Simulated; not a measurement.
# Collinear magnetic orders of MnAlGe

Wanted: the moments of MnAlGe and the energy of each order that was tried.

Method: r²SCAN; plane-wave spin-polarised DFT, collinear, default PAW files, self-consistent single point.

This is a report of a sequence of runs, with most program output left out.

In doubt: warnings of the run leave room for a lower electronic state (steps 3, 5, 6), so energies may not be the lowest and differences between runs may mislead; couplings from runs with rigid moments are approximate, which bears on exchange couplings and what follows from them.

## (1) Starting point

The structure is tetragonal, space group P4/nmm (No. 129). Conventional cell: a = 3.914 Å, b = 3.914 Å, c = 5.933 Å, α = 90.00°, β = 90.00°, γ = 90.00°. Nearest to Mn lie 4 Al at 2.54 Å and 4 Ge at 2.57 Å and 4 Mn at 2.77 Å. Nearest to Al lie 4 Mn at 2.54 Å and 5 Ge at 2.65 to 2.77 Å. Ge has 4 Mn at 2.57 Å and 5 Al at 2.65 to 2.77 Å nearest. Farther neighbours are not listed.

## (2) Run 1 (ferro ++)

The first start has every moment pointing the same way.

input.yaml reads:

```yaml
crystal:
  lattice:
    - [3.914, 0.0, 0.0]
    - [0.0, 3.914, 0.0]
    - [0.0, 0.0, 5.933]
  atoms:
    - { symbol: Mn, position: [0.0, 0.0, 0.0], spin: 3.5 }
    - { symbol: Mn, position: [0.5, 0.5, 0.0], spin: 3.5 }
    - { symbol: Al, position: [0.5, 0.0, 0.727] }
    - { symbol: Al, position: [0.0, 0.5, 0.273] }
    - { symbol: Ge, position: [0.5, 0.0, 0.28] }
    - { symbol: Ge, position: [0.0, 0.5, 0.72] }
magnetization:
  spin_polarized: true
kpoints:
  mp_grid: { grid: [10, 10, 6] }
hamiltonian:
  xc: r2scan
scf:
  occupations: { method: fermi_dirac, width: 0.15 }
checkpoint:
  write: ground.run
  compress: false
  write_wavefunctions: false
  write_every: 100000
```

On the command line:

```console
dft run input.yaml --threads 4 --pin off --max-ram 8192MiB --backend cpu --events-out ev --progress --plain --runs-dir out
```

Wall time 34 s (4 threads of Arm Neoverse V2, shared host); peak memory 1 GiB; 2.2 min of CPU time.

Site moment by atom:

```tsv
atom	site moment (μB)
Mn1	2.50
Mn2	2.50
Al3	-0.06
Al4	-0.06
Ge5	-0.09
Ge6	-0.09
```

The run ends ferromagnetic, with moments up to 2.50 μB.

## (3) Run 2 (antiferro +−)

Now an order with opposed moments, at the same cutoff and smearing.

input.yaml: that of step 2 with these lines changed.

```diff
@@ -7,3 +7,3 @@
     - { symbol: Mn, position: [0.0, 0.0, 0.0], spin: 3.5 }
-    - { symbol: Mn, position: [0.5, 0.5, 0.0], spin: 3.5 }
+    - { symbol: Mn, position: [0.5, 0.5, 0.0], spin: -3.5 }
     - { symbol: Al, position: [0.5, 0.0, 0.727] }
```

The job ended after 54 s (4 threads; peak memory 1 GiB; 3.5 min of CPU time).

Site moment by atom:

```tsv
atom	site moment (μB)
Mn1	2.85
Mn2	-2.85
Al3	0.00
Al4	0.00
Ge5	0.00
Ge6	0.00
```

The run ends antiferromagnetic, with moments up to 2.85 μB, 34.1 meV an atom above the first run in free energy.

## (4) Order 3, typed as antiferro q=(0,0,1/2) +−+−

Wavevectors q are in fractions of the reciprocal vectors of the first cell as typed.

This order needs a doubled cell of 12 atoms.

input.yaml, the sections that differ from step 3:

```yaml
crystal:
  lattice:
    - [3.914, 0.0, 0.0]
    - [0.0, 3.914, 0.0]
    - [0.0, 0.0, 11.866]
  atoms:
    - { symbol: Mn, position: [0.0, 0.0, 0.0], spin: 3.5 }
    - { symbol: Mn, position: [0.0, 0.0, 0.5], spin: -3.5 }
    - { symbol: Mn, position: [0.5, 0.5, 0.0], spin: 3.5 }
    - { symbol: Mn, position: [0.5, 0.5, 0.5], spin: -3.5 }
    - { symbol: Al, position: [0.5, 0.0, 0.3635] }
    - { symbol: Al, position: [0.5, 0.0, 0.8635] }
    - { symbol: Al, position: [0.0, 0.5, 0.1365] }
    - { symbol: Al, position: [0.0, 0.5, 0.6365] }
    - { symbol: Ge, position: [0.5, 0.0, 0.14] }
    - { symbol: Ge, position: [0.5, 0.0, 0.64] }
    - { symbol: Ge, position: [0.0, 0.5, 0.36] }
    - { symbol: Ge, position: [0.0, 0.5, 0.86] }
kpoints:
  mp_grid: { grid: [10, 10, 3] }
# magnetization, hamiltonian, scf, checkpoint: as in step 3
```

Elapsed: 49 s, on 4 threads; peak memory 1.8 GiB; 3.2 min of CPU time.

Site moment by atom:

```tsv
atom	site moment (μB)
Mn1	2.64
Mn2	-2.64
Mn3	2.64
Mn4	-2.64
Al5	0.03
Al6	-0.03
Al7	-0.03
Al8	0.03
Ge9	-0.06
Ge10	0.06
Ge11	0.06
Ge12	-0.06
```

The run ends antiferromagnetic, with moments up to 2.64 μB, 0.520 meV an atom above the first run in free energy.

## (5) Run 4 (antiferro q=(1/2,1/2,0) +−+−)

A self-consistent run from these starting moments shows which magnetic state they lead to.

This order needs a doubled cell of 12 atoms.

This run holds the same structure in another cell (a 3.914 → 7.828 Å, b 3.914 → 5.535 Å, c 11.866 → 5.933 Å, γ 90.0 → 45.0°).

input.yaml, the sections that differ from step 4:

```yaml
crystal:
  lattice:
    - [7.828, 0.0, 0.0]
    - [3.914, 3.914, 0.0]
    - [0.0, 0.0, 5.933]
  atoms:
    - { symbol: Mn, position: [0.0, 0.0, 0.0], spin: 3.5 }
    - { symbol: Mn, position: [0.5, 0.0, 0.0], spin: -3.5 }
    - { symbol: Mn, position: [0.0, 0.5, 0.0], spin: 3.5 }
    - { symbol: Mn, position: [0.5, 0.5, 0.0], spin: -3.5 }
    - { symbol: Al, position: [0.25, 0.0, 0.727] }
    - { symbol: Al, position: [0.75, 0.0, 0.727] }
    - { symbol: Al, position: [0.75, 0.5, 0.273] }
    - { symbol: Al, position: [0.25, 0.5, 0.273] }
    - { symbol: Ge, position: [0.25, 0.0, 0.28] }
    - { symbol: Ge, position: [0.75, 0.0, 0.28] }
    - { symbol: Ge, position: [0.75, 0.5, 0.72] }
    - { symbol: Ge, position: [0.25, 0.5, 0.72] }
kpoints:
  mp_grid: { grid: [5, 10, 6] }
# magnetization, hamiltonian, scf, checkpoint: as in step 4
```

Run time: 98 s. Hardware: 4 threads; peak memory 2.5 GiB.

The run ends antiferromagnetic, with moments up to 2.66 μB, 45.1 meV an atom above the first run in free energy.

## (6) Start 5: antiferro q=(0,0,1/2) +−−+

This order needs a doubled cell of 12 atoms.

input.yaml, the sections that differ from step 5:

```yaml
crystal:
  lattice:
    - [3.914, 0.0, 0.0]
    - [0.0, 3.914, 0.0]
    - [0.0, 0.0, 11.866]
  atoms:
    - { symbol: Mn, position: [0.0, 0.0, 0.0], spin: 3.5 }
    - { symbol: Mn, position: [0.0, 0.0, 0.5], spin: -3.5 }
    - { symbol: Mn, position: [0.5, 0.5, 0.0], spin: -3.5 }
    - { symbol: Mn, position: [0.5, 0.5, 0.5], spin: 3.5 }
    - { symbol: Al, position: [0.5, 0.0, 0.3635] }
    - { symbol: Al, position: [0.5, 0.0, 0.8635] }
    - { symbol: Al, position: [0.0, 0.5, 0.1365] }
    - { symbol: Al, position: [0.0, 0.5, 0.6365] }
    - { symbol: Ge, position: [0.5, 0.0, 0.14] }
    - { symbol: Ge, position: [0.5, 0.0, 0.64] }
    - { symbol: Ge, position: [0.0, 0.5, 0.36] }
    - { symbol: Ge, position: [0.0, 0.5, 0.86] }
kpoints:
  mp_grid: { grid: [10, 10, 3] }
# magnetization, hamiltonian, scf, checkpoint: as in step 5
```

The job ended after 44 s (4 threads; peak memory 1.8 GiB).

The run ends antiferromagnetic, with moments up to 2.83 μB, 50.7 meV an atom above the first run in free energy.

## (7) The states side by side

Lowest of the starts tried; no proof of the ground state. Ranking, by row:

```tsv
typed order	final state	order kept	energy over the lowest (meV an atom)	energy (meV a magnetic atom)	largest moment (μB)	net moment (μB a cell)	atoms
ferro ++	ferromagnetic	yes	0	0	2.5	4.638	6
antiferro q=(0,0,1/2) +-+-	antiferromagnetic	yes	0.52	1.561	2.643	0	12
antiferro +-	antiferromagnetic	yes	34.15	102.4	2.85	0	6
antiferro q=(1/2,1/2,0) +-+-	antiferromagnetic	yes	45.12	135.4	2.66	0	12
antiferro q=(0,0,1/2) +--+	antiferromagnetic	yes	50.73	152.2	2.828	0	12
```

## (8) Check by the couplings

Couplings from a run on the lowest state (rigid moments), for some of the shells:

```tsv
pair	distance (Å)	mean J (meV)	range within the shell (meV)
Mn–Mn	2.77	15.6	0
Mn–Mn	3.91	6.83	0
Mn–Mn	5.54	-4.37	0
Mn–Mn	5.93	-0.980	0
Mn–Mn	6.19	0.709	0
Mn–Mn	6.55	-0.620	0
Mn–Mn	7.11	1.56	0
Mn–Mn	7.83	0.454	0
```

With E = −Σ J e·e over ordered pairs, summed pair by pair out to 11.74 Å, the orders cost (meV a magnetic atom):

```tsv
typed order	self-consistent	from the couplings
ferro ++	0.0	0.0
antiferro q=(0,0,1/2) +-+-	1.6	1.0
antiferro +-	102.4	114.5
antiferro q=(1/2,1/2,0) +-+-	135.4	140.6
antiferro q=(0,0,1/2) +--+	152.2	152.4
```

## (9) Outcome

```yaml
lowest_state_found: ferromagnetic (typed ferro ++)
largest_site_moment_in_that_state: 2.50 μB
net_moment_a_cell_in_that_state: 4.64 μB
next_state: antiferromagnetic, 1.56 meV a magnetic atom higher
```

Of the runs that finished, the ferromagnetic state from the start «ferro ++» lies lowest, with moments up to 2.50 μB, 1.6 meV a magnetic atom below the next, an antiferromagnetic state. The two lowest states lie so close that the mesh, the functional or spin–orbit coupling could swap them. The couplings rank the orders as the self-consistent runs do; the largest miss is 12.0 meV, on an order at 102 meV. These are free energies at a smearing of 0.15 eV.

To bear in mind: Only free energies at a smearing of 0.15 eV are compared; with states at the Fermi level the differences shift at zero width. Only the starts of this study were tried, which is no proof of the ground state: further patterns and wavevectors are not in the ranking. The cell is a database entry; whether it is the phase that this substance takes at low temperature was not checked, so the results belong to this structure alone.

[Logs and program files are shortened in this print: banners, set-up blocks, solver, clock and traceback lines can be left out without a mark of their own.]

[Logs are printed without paths, hosts, clocks, repeated set-up lines and the standing remarks that a program may print on its own settings, such as how far it seeks lower states.]

[Hosts, paths, dates, database ids (printed as entryN), source tags and the programs' standing remarks are cut or masked in the printed files.]

[Where a cell is said to come from a database of computed structures, the database is the Materials Project.]
